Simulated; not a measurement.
# Au_C in C (Fd-3m), charge +1, part 2 of 2

Wanted: the geometry of Au_C at charge +1 in C (Fd-3m), and the states that it brings. We take a cell of 128 host atoms with 1 C taken out and 1 Au put in.

Plane-wave PAW DFT, PBEsol; relaxation and single points of a defect supercell at fixed charge in a uniform background.

So far: Starting point; Geometry, PBEsol.

## 3. Single point on the relaxed structure

Level of this step: plane-wave PAW DFT, PBEsol; single point of a charged defect supercell on the structure relaxed with PBEsol; PAW set soft_1.

Defect states can disperse in a cell of this size, so the energy is taken again at a 2×2×2 shifted mesh, on the relaxed structure. This run also reports how far each state near the gap is spread.

The sampling is now a 2×2×2 shifted mesh.

File qp1.point/input.yaml:

```yaml
crystal:
  checkpoint: "../qp1.relax.run"
  host: checkpoint
total_charge: 1
basis:
  ecutwfc: 420
  xc_grid: 2
hamiltonian:
  xc: pbesol
  pseudopotentials: { kind: paw, paw: { folder: soft_1 }, xc_functional: pbe }
kpoints:
  mp_grid: { grid: [2, 2, 2], shift: [0.5, 0.5, 0.5] }
scf:
  occupations: { method: fermi_dirac, width: 0.01 }
  max_iter: 80
output:
  forces: true
  eigenvalues: true
  charged_corrections:
    epsilon: 5.87
    static_epsilon: 5.87
    defect_position: [0.5, 0.5, 0.5]
  eigenstates: { localisation: true }
  populations: true
  band_densities: [{ bands: [v1, v1] }, { bands: [c1, c1] }]
  write_density: true
  write_potential: true
  volumetric_format: npy
checkpoint:
  read: "../qp1.relax.run"
  write: "../qp1.point.run"
  compress: false
  write_wavefunctions: false
  write_every: 100000
```

The run is started by

```console
$ dft run input.yaml --threads 4 --pin off --max-ram 7536MiB --backend cpu --events-out ev --progress --plain --runs-dir out
```

Numbers of over 12 decimals in the logs are rounded to 6 here.

What it wrote:

```text
[...]
crystal.checkpoint: the structure is that of <dir>, a `relax` run, at its step 9: its result, under pbesol at a charge of 1 e; 128 atoms read, 0 with a starting moment; crystal.structure_sha256 for this input is
[...]
Crystal: 128 atoms, lattice volume = 718.100 Å³
Basis set: ecut = 420 eV, 14163 PW (Γ), exchange–correlation on 144×144×144 points (8 copies of the dense FFT grid, shifted against one another)
Bands: 391, of which v1, the nominal top of the filled ones, is band 263 counted from 1 (262 counted from 0)
Symmetry: 1 space group operations
[...]
k-points: 4 of 8 (time reversal used)
[...]
Stability of the state it starts from, as read at its close in the unpolarized treatment: not read negative (Ritz values of 1 − χ₀K, real part plus size of imaginary part, from 1.3 to 3.8, by its mixing steps under no symmetry)
[...]
iter 1 solved again at ethr=1.24e-4 eV; its pass at ethr=3.10e-3 eV (dr2=6.54e-1 eV) is discarded
[...]
SCF iter   7: F=-44336.091281 eV  HF=-44336.091281 eV  |F-HF|=7.25e-9  |Δ(HF+E_count)|=   4.41e-8  Δρ=1.25e-6  dr2=1.18e-8  ethr=1.90e-11  ⟨swp⟩=13.8  Hψ=10141  notcnv=0
SCF 1 converged in 7 iterations: F = -44336.091281 eV  dr2 = 1.18e-8
[...]
SCF converged after 7 iterations
Free energy (F): -44336.091281 eV
[...]
Internal energy: -44336.091279 eV  (E = F + TS)
E sigma→0 (E₀):  -44336.091280 eV
Entropy (-TS):   -0.000002 eV (-0.000 meV/atom)
Fermi energy:    15.451686 eV
[...]
--- Forces (eV/Å), atoms counted from 1 ---
  atom   1  C      0.03424258     0.03853759     0.03801001
  atom   2  C     -0.04020620    -0.03287709    -0.03275741
  [... 50 atoms left out ...]
  atom  53  C     -0.00708517     0.02562118     0.02871411
  atom  54  C      0.17347217    -0.02231579    -0.03069864
  [... 6 atoms left out ...]
  atom  61  C      0.05096990    -0.08286136    -0.15842067
  [... 16 atoms left out ...]
  atom  78  C      0.10277514     0.44390419     0.33589547
  atom  79  C     -0.23075238     0.16328584    -0.14466465
  [... 4 atoms left out ...]
  atom  84  C      0.09597524     0.32768387     0.41402229
  atom  85  Au     0.03993057    -0.25543312    -0.22457939
  atom  86  C     -0.20739833     0.05721554     0.04817313
  [... 4 atoms left out ...]
  atom  91  C     -0.22877276    -0.14957925     0.16488109
  [... 25 atoms left out ...]
  atom 117  C     -0.03890533    -0.09624277    -0.09704138
  [... 11 atoms left out ...]
  max |Σ_I F_I| component: 3.24e-5 eV/Å
--- Charged-cell corrections in eV (Makov–Payne, q = +1.000 e, ε = 5.870) ---
[...]
E_corr1          = +0.395605  (monopole, q²α_M/2εL)
[...]
--- Band table (eV) ---
[...]
[... further k-points left out ...]
--- Löwdin populations: 128 sites ---
  site symbol       q [e]
     0      C      3.9823
     1      C      3.9818
  [... 50 atoms left out ...]
    52      C      3.9991
    53      C      4.0922
  [... 6 atoms left out ...]
    60      C      3.9919
  [... 16 atoms left out ...]
    77      C      4.1441
    78      C      4.0120
  [... 4 atoms left out ...]
    83      C      4.1377
    84     Au     17.6771
    85      C      4.2122
  [... 4 atoms left out ...]
    90      C      4.0106
  [... 25 atoms left out ...]
   116      C      4.0219
  [... 11 atoms left out ...]
  spilling = 0.003451 (of n_electrons = 526.000000)
--- Band densities, each state counted as filled ---
  window                                       electrons  max residual (eV)  cut levels
  bands: [v1, v1]                               2.000000             2.0e-9           0
  bands: [c1, c1]                               2.000000             3.1e-4           0
```

Elapsed: 56 s, on 4 threads of Intel Xeon Platinum 8488C (Sapphire Rapids), shared host; peak memory 5 GiB.

Under PBEsol at a 2×2×2 shifted mesh the largest force component on this structure is 0.44 eV/Å, so it isn't at rest in these settings.

From eigenstates.tsv, first k-point; energies on the run's zero. The participation number counts the atoms that a state is spread over, of 128; bands count from 0.

| spin | band | energy (eV) | occupation | participation | largest share on | share |
| --- | --- | --- | --- | --- | --- | --- |
| both | 257 | 12.640 | 2.00 | 116.6 | C10 | 0.01 |
| both | 258 | 12.684 | 2.00 | 114.8 | C100 | 0.01 |
| both | 259 | 13.123 | 2.00 | 113.9 | C1 | 0.01 |
| both | 260 | 13.583 | 2.00 | 115.2 | C1 | 0.01 |
| both | 261 | 13.606 | 2.00 | 114.8 | C1 | 0.01 |
| both | 262 | 15.341 | 2.00 | 9.5 | C86 | 0.23 |
| both | 263 | 15.920 | 0.00 | 8.9 | C54 | 0.25 |
| both | 264 | 15.989 | 0.00 | 9.2 | Au85 | 0.19 |
| both | 265 | 18.425 | 0.00 | 116.7 | C76 | 0.01 |
| both | 266 | 18.498 | 0.00 | 116.5 | C128 | 0.02 |
| both | 267 | 18.503 | 0.00 | 114.6 | C53 | 0.02 |

Under PBEsol at the first k-point of a 2×2×2 shifted mesh, the highest filled state is spread over 10 of 128 atoms, and the lowest empty one, 0.58 eV above it, is spread over 9 of 128 atoms.

Valence electrons by atom (Löwdin), nearest atoms first, with the excess over far atoms of the same element, which can also hold differences between inequivalent host sites (the log counts sites from 0):

| atom | distance from the centre (Å) | electrons | excess |
| --- | --- | --- | --- |
| Au85 | 0.10 | 17.677 | - |
| C54 | 1.82 | 4.092 | 0.110 |
| C84 | 1.87 | 4.138 | 0.156 |
| C78 | 1.88 | 4.144 | 0.162 |
| C86 | 1.95 | 4.212 | 0.230 |
| C91 | 2.53 | 4.011 | 0.029 |
| C53 | 2.53 | 3.999 | 0.017 |
| C79 | 2.54 | 4.012 | 0.030 |

Smooth density of the highest filled band in the ac plane at fractional y = 0.500, through the centre, with atoms of C and Au within 0.45 Å of it.

Ten steps, logarithmic in the rise over the least value, from '_' (0.00 Å⁻³) to '@' (0.27 Å⁻³), each cell a mean:
```
::..____________________..--==--::..________________..::
......____________________..------..__________________..
____::::..________..____..::--::::..____________________
____------::____::----....--++++==..____________________
____::----::..__..----::..--++**++--..__________________
______..................::--==----::..__________________
__________..::--..__......::----::..____________________
__________..::::....--======--::----::__________________
____________..__::--==++********==::::..____..__________
____....__....::--++====********##++::..__::--::________
____........----====----****####++++==::::------::__....
............::----::::++%%%%@@@@%%==--::::::----::__..::
____________..::..__..++##%%%%%%##**--..__::....______..
______________..____..--**##**##++++==::__..::..________
______________________..==******++==--::____......______
__________________....__..--++####**==::____....________
__________________..::::::::::==++++--..__..::::..______
____________________......--======--::::..........______
________________________..--==--==++==--....::__________
________________________..--++==::------....----..______
__________________________::==++==......__..====--..____
________________________..::::====--..____..--==--..____
________________________..------::....______......__....
..______________________..::==--::..______________..::::
```
Columns run along a (10.1 Å), rows up along c (10.1 Å). Atoms in or near the plane, at fractional coordinates: C at (0.00, 0.00), C at (0.00, 0.25), C at (0.00, 0.50), C at (0.00, 0.75), C at (0.25, 0.00), C at (0.25, 0.25), C at (0.25, 0.50), C at (0.25, 0.76), C at (0.50, 0.00), C at (0.50, 0.24), Au at (0.51, 0.50), C at (0.50, 0.76), C at (0.75, 0.00), C at (0.76, 0.24) and more.

Smooth density of the lowest empty band in the ac plane at fractional y = 0.500, through the centre, with atoms of C and Au within 0.45 Å of it.

Ten steps, logarithmic in the rise over the least value, from '_' (0.00 Å⁻³) to '@' (0.19 Å⁻³), each cell a mean:
```
----..__________________..------....______________....::
::::..____________________..::--::..__________________..
....::::..____....__..____..::::....____________________
____--++==::..::::..::::..::====--..____________________
____--++++==::::::::::::::--==++==::____________________
____..::------::::..__..::::--==--::..__________________
__________..::--::__........----::..____________________
________..--==--------------------==--..__..____________
__..::::..--++--==**++++****++++======--__::--..........
::..==++--::==--++%%##++######**##======::--++==::::::::
------++++==------####++@@@@@@##****--------****==--====
====--==++++==--::++**++%%@@@@@@**##++::----++++==::====
::--::::::----::::::==++**##@@@@%%%%##==::--::----..::--
..__....______..::..::==++##%%%%%%%%##++::::--..______..
______________..--::__..--++++++++****++::..==--..______
______________..::--::____::==**##**++--....====::______
__________________..::::....--++**++==::..::----::____..
____________________......::--==::::--==--::......____..
________________________..::------------------..________
__________________________::====::..::::..::==--..______
__________________________..--==--..______::====--..____
________________________....::----::______..--==--......
..______________________..::--::....________......::----
::..______________________::--::::..____________....----
```
Columns run along a (10.1 Å), rows up along c (10.1 Å). Atoms in or near the plane, at fractional coordinates: C at (0.00, 0.00), C at (0.00, 0.25), C at (0.00, 0.50), C at (0.00, 0.75), C at (0.25, 0.00), C at (0.25, 0.25), C at (0.25, 0.50), C at (0.25, 0.76), C at (0.50, 0.00), C at (0.50, 0.24), Au at (0.51, 0.50), C at (0.50, 0.76), C at (0.75, 0.00), C at (0.76, 0.24) and more.

Electrostatic potential energy in the ac plane at fractional y = 0.500, through the centre, with atoms of C and Au within 0.45 Å of it. With pseudopotentials it is smooth inside the atoms' cores, unlike the true potential.

Ten even steps from '_' (-45 eV) to '@' (14 eV), each cell a mean:
```
__::##@@@@%%==..::##@@@@%%==..::##@@@@%%==__::##@@@@%%==
****%%@@@@@@@@##**%%@@@@@@@@##**%%@@@@@@%%****%%@@@@@@@@
%%####@@@@@@@@%%####@@@@@@@@%%####@@@@@@@@%%####@@@@@@@@
%%**==**%%%%%%%%**==**%%%%##%%**==**%%%%%%%%**==**%%%%%%
++##****%%++::==##****%%++::--******%%++--==##++**##++--
__==%%%%%%++____==%%%%@@**..__--##%%%%++____--%%%%%%++__
__::##@@@@%%==..--##@@@@@@++::::##@@@@%%==..::##@@@@%%==
****%%@@@@@@%%####%%@@@@@@@@%%##%%@@@@@@@@##**%%@@@@@@@@
%%####@@@@@@@@%%##%%@@@@@@@@@@%%##%%@@@@@@@@####@@@@@@@@
%%**==**%%%%%%##**##%%##++++**######%%%%%%%%**==**%%%%%%
++**++**%%++--++##%%%%**::..::==##%%%%**--==##****##**--
__==%%%%%%++____==%%@@##--......==%%@@**____--##%%%%++__
..::##@@@@%%--..::##@@@@**::....::**@@%%++..::##@@@@%%==
****%%@@@@@@%%****%%@@@@@@##==::--**@@@@@@##**%%@@@@@@@@
%%####@@@@@@@@%%####@@@@@@@@%%####%%@@@@@@%%####@@@@@@@@
%%**==**@@@@%%%%**==**@@@@@@@@%%##%%@@@@@@%%**==**@@%%%%
++##****%%++--++##****%%**==**##++**%%**==++##****##++--
__==%%%%%%++____==%%%%%%++____==##**##++____==%%%%%%++__
..::##@@@@%%==..::##@@@@%%--__::##%%@@%%--__..##@@@@%%==
****%%@@@@@@%%****%%@@@@@@%%++++##@@@@@@%%**++##@@@@@@@@
%%####@@@@@@@@%%####@@@@@@@@%%####@@@@@@@@%%####@@@@@@@@
%%**==**%%%%%%%%**==**@@%%%%%%**==##@@@@%%%%**==**%%%%%%
++##****%%++--++##****%%++--++**++++%%**--++##++++##**--
__==%%%%%%++____==%%%%%%++____--%%%%%%++____==%%%%%%++__
```
Columns run along a (10.1 Å; values clipped at the 3rd and 97th percentile), rows up along c (10.1 Å). Atoms in or near the plane, at fractional coordinates: C at (0.00, 0.00), C at (0.00, 0.25), C at (0.00, 0.50), C at (0.00, 0.75), C at (0.25, 0.00), C at (0.25, 0.25), C at (0.25, 0.50), C at (0.25, 0.76), C at (0.50, 0.00), C at (0.50, 0.24), Au at (0.51, 0.50), C at (0.50, 0.76), C at (0.75, 0.00), C at (0.76, 0.24) and more.

## 4. What came out

* charge: +1
* total moment: none, the run has no spin polarisation
* energy gained in the first finished relaxation of this state as set up: 28.57 eV, from the randomly displaced start
* largest displacement from the ideal sites: 0.42 Å
* neighbours of Au85: C 1.87, C 1.88, C 1.89, C 1.90, C 2.45, C 2.52, C 2.53, C 2.53, C 2.54, C 2.56, C 2.56 Å
* correction by place-levels, image charge and alignment (PBEsol): 0.79 eV
* move of Au85 off its site: 0.10 Å
* highest filled state at the first k-point: spread over 10 of 128 atoms
* lowest empty state at the first k-point: 0.58 eV above it, spread over 9 of 128 atoms

At charge +1 the cell relaxes by 28.57 eV from its start (a figure that depends in part on that start) in its first finished relaxation; after the last one (PBEsol) atoms stand up to 0.42 Å from the ideal sites; at the first k-point the highest filled state is spread over 10 of 128 atoms and the lowest empty one lies 0.58 eV above it. place-levels (PBEsol) holds charge +1 at 2 μB (lowest) and 0 μB (0.02 eV over the lowest), and puts (+1/0) at 1.46 eV above the valence top, with a gap of 4.02 eV. The energy fell by 28.572 eV from the randomly displaced start; against the sites as typed, C86 ends farthest off, by 0.42 Å, once the mean shift is taken out. Limits: PBEsol makes the gap too small and tends to spread out bound carriers; spin–orbit coupling, which can matter with heavy atoms, is left out; force components of up to 0.44 eV/Å remain in a run at the final settings.

[Logs are printed without paths, hosts, clocks, repeated set-up lines and the standing remarks that a program may print on its own settings, such as how far it seeks lower states.]

[Hosts, paths, dates, database ids (printed as entryN), source tags and the programs' standing remarks are cut or masked in the printed files.]

[A defect's name tells the site on which it was built; relaxed atoms can leave that site.]

[For some hosts the program warned that the k-mesh of the response run may be too coarse for force constants and the static dielectric constant; such warnings are not shown here.]
